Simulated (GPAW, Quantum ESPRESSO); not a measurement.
Two runs for the O K edge of atom 3 in NaHO (Cmcm). Run A: Quantum ESPRESSO XSpectra, LDA, full core hole (charged cell), 24-atom cell with 6.6 Å between holes, 4×4×4 k points, dipole transitions, Lorentzian half width 0.4 eV. Run B differs in one choice.

Energy from the lowest empty level; intensity scaled to a mean of 1 over the first 20 eV:

| E (eV) | A | B |
| --- | --- | --- |
| -2.00 | 0.06 | 0.05 |
| -1.25 | 0.09 | 0.07 |
| -0.50 | 0.17 | 0.13 |
| 0.25 | 0.50 | 0.47 |
| 1.00 | 1.36 | 1.66 |
| 1.75 | 0.66 | 0.57 |
| 2.50 | 1.06 | 1.17 |
| 3.25 | 1.03 | 1.02 |
| 4.00 | 1.28 | 1.31 |
| 4.75 | 1.55 | 1.54 |
| 5.50 | 1.40 | 1.43 |
| 6.25 | 1.68 | 1.55 |
| 7.00 | 1.39 | 1.35 |
| 7.75 | 1.10 | 1.06 |
| 8.50 | 0.67 | 0.80 |
| 9.25 | 0.51 | 0.69 |
| 10.00 | 0.51 | 0.70 |
| 10.75 | 0.91 | 0.80 |
| 11.50 | 0.77 | 0.85 |
| 12.25 | 0.83 | 0.92 |
| 13.00 | 1.15 | 1.02 |
| 13.75 | 1.45 | 1.05 |
| 14.50 | 1.04 | 0.98 |
| 15.25 | 0.85 | 0.91 |
| 16.00 | 0.74 | 0.86 |
| 16.75 | 0.78 | 0.84 |
| 17.50 | 0.84 | 0.85 |
| 18.25 | 0.99 | 0.86 |
| 19.00 | 0.98 | 0.85 |
| 19.75 | 0.90 | 0.83 |
| 20.50 | 0.89 | 0.80 |
| 21.25 | 0.83 | 0.77 |
| 22.00 | 0.78 | 0.73 |
| 22.75 | 0.73 | 0.68 |
| 23.50 | 0.62 | 0.64 |
| 24.25 | 0.50 | 0.60 |
| 25.00 | 0.47 | 0.57 |
| 25.75 | 0.50 | 0.54 |
| 26.50 | 0.46 | 0.52 |
| 27.25 | 0.40 | 0.50 |
| 28.00 | 0.38 | 0.48 |
| 28.75 | 0.40 | 0.48 |
| 29.50 | 0.41 | 0.48 |
| 30.25 | 0.44 | 0.48 |
| 31.00 | 0.47 | 0.48 |
| 31.75 | 0.50 | 0.49 |

What was changed?
a) the plane-wave cutoff
b) the broadening
c) the volume of the cell
d) the size of the supercell

(b): run B changes the broadening from Lorentzian half width 0.4 eV to Lorentzian half width 0.3 eV up to 4 eV, rising linearly to 2.5 eV at 25 eV. Against the first run the r.m.s. difference is 12 %. Another feature, at 1.0 eV (1.71), becomes the highest below 16 eV; the one at 6.5 eV (1.73) is now at 6.4 eV (1.55). Other settings could leave a like mark; this is the one that was changed.

Wall times in the study that this comes from, which may hold more runs than are used here (LDA, NaHO, cutoff 62 Ry), on shared hosts:

| program | run | atoms | k-mesh | core hole | hardware | wall time |
| --- | --- | --- | --- | --- | --- | --- |
| Quantum ESPRESSO's pw.x | SCF | 6 | 8×8×8 | – | 4 MPI ranks of Arm Neoverse V1 | 55 s |
| Quantum ESPRESSO's pw.x | SCF | 24 | 3×3×3 | FCH | 4 MPI ranks of Arm Neoverse V1 | 2.2 min |
| Quantum ESPRESSO's xspectra.x | absorption spectrum | 24 | 4×4×4 | FCH | 4 MPI ranks of Arm Neoverse V1 | 14 min |
| Quantum ESPRESSO's xspectra.x | a stored spectrum broadened anew | 24 | 4×4×4 | FCH | 1 thread of Arm Neoverse V1 | 6.3 s |

Each time is that of one step. Some steps read the files of earlier runs, which need not all be listed here.

[Hosts, paths, dates, database ids (printed as entryN), source tags and the programs' standing remarks are cut or masked in the printed files.]

[Lists of maxima count a maximum above −3 eV only where it reaches 4 % of the highest in the window and stands out from its surroundings by 2 % of it (1.5 % where it reaches 55 %); shoulders and weaker maxima are passed over, and of the rest the first, up to two pre-edge ones and the few strongest are named.]

[This study's Quantum ESPRESSO runs used version 7.5.]
